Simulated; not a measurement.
Entries from a set of simulations; values are calculated unless marked as measured. Some values are withheld and marked by numbers in brackets.

**Magnetic state of Gd2Mo2C3 from several starts**

It takes space group C2/m (No. 12, monoclinic). Conventional cell: a = 11.870 Å, b = 3.357 Å, c = 5.756 Å, α = 90.00°, β = 113.11°, γ = 90.00°. Nearest to Gd lie 5 C at 2.46 to 2.57 Å. Nearest to Mo lie 4 C at 2.07 to 2.16 Å. Nearest to C lie 3 Mo at 2.09 to 2.16 Å and 3 Gd at 2.46 to 2.57 Å. Nearest to C lie 2 Mo at 2.07 Å and 4 Gd at 2.57 Å. Farther neighbours are not listed.

- method: LDA with U = 6 eV on Gd f; plane-wave spin-polarised DFT, collinear, default PAW files, self-consistent single point (and 1 further level or step)
- program: unnamed code
- settings of one run: cutoff 420 eV, 14×14×8 k-mesh, Fermi-Dirac occupations, smearing width 0.05 eV, start orbitals atoms, PAW set soft 2
- cost: 4 runs, 2.9 min in all on 4 threads of Intel Xeon Platinum 8559C (Emerald Rapids), shared host (the runs of this entry)
- notes: The program’s warnings: filled band counts differ across k points. Functional: LDA with U = 6 eV on Gd f. The cell is a database entry; whether it is the phase that this substance takes at low temperature was not checked, so the results belong to this structure alone. The 4f shell is half filled, so it carries no orbital moment to first order.
- lowest state found: antiferromagnetic (initial antiferro +−)
- largest site moment in that state: [1]
- net moment a cell in that state: 0 μB
- next state: ferromagnetic, 0.555 meV a magnetic atom higher

Q: Give the missing entries.

[1] largest site moment in that state (Gd2Mo2C3): 6.93 μB. Of the runs that finished, the antiferromagnetic state from the start «antiferro +−» lies lowest, with moments up to 6.93 μB, 0.56 meV a magnetic atom below the next, a ferromagnetic state.

[Hosts, paths, dates, database ids (printed as entryN), source tags and the programs' standing remarks are cut or masked in the printed files.]

[Where a cell is said to come from a database of computed structures, the database is the Materials Project.]
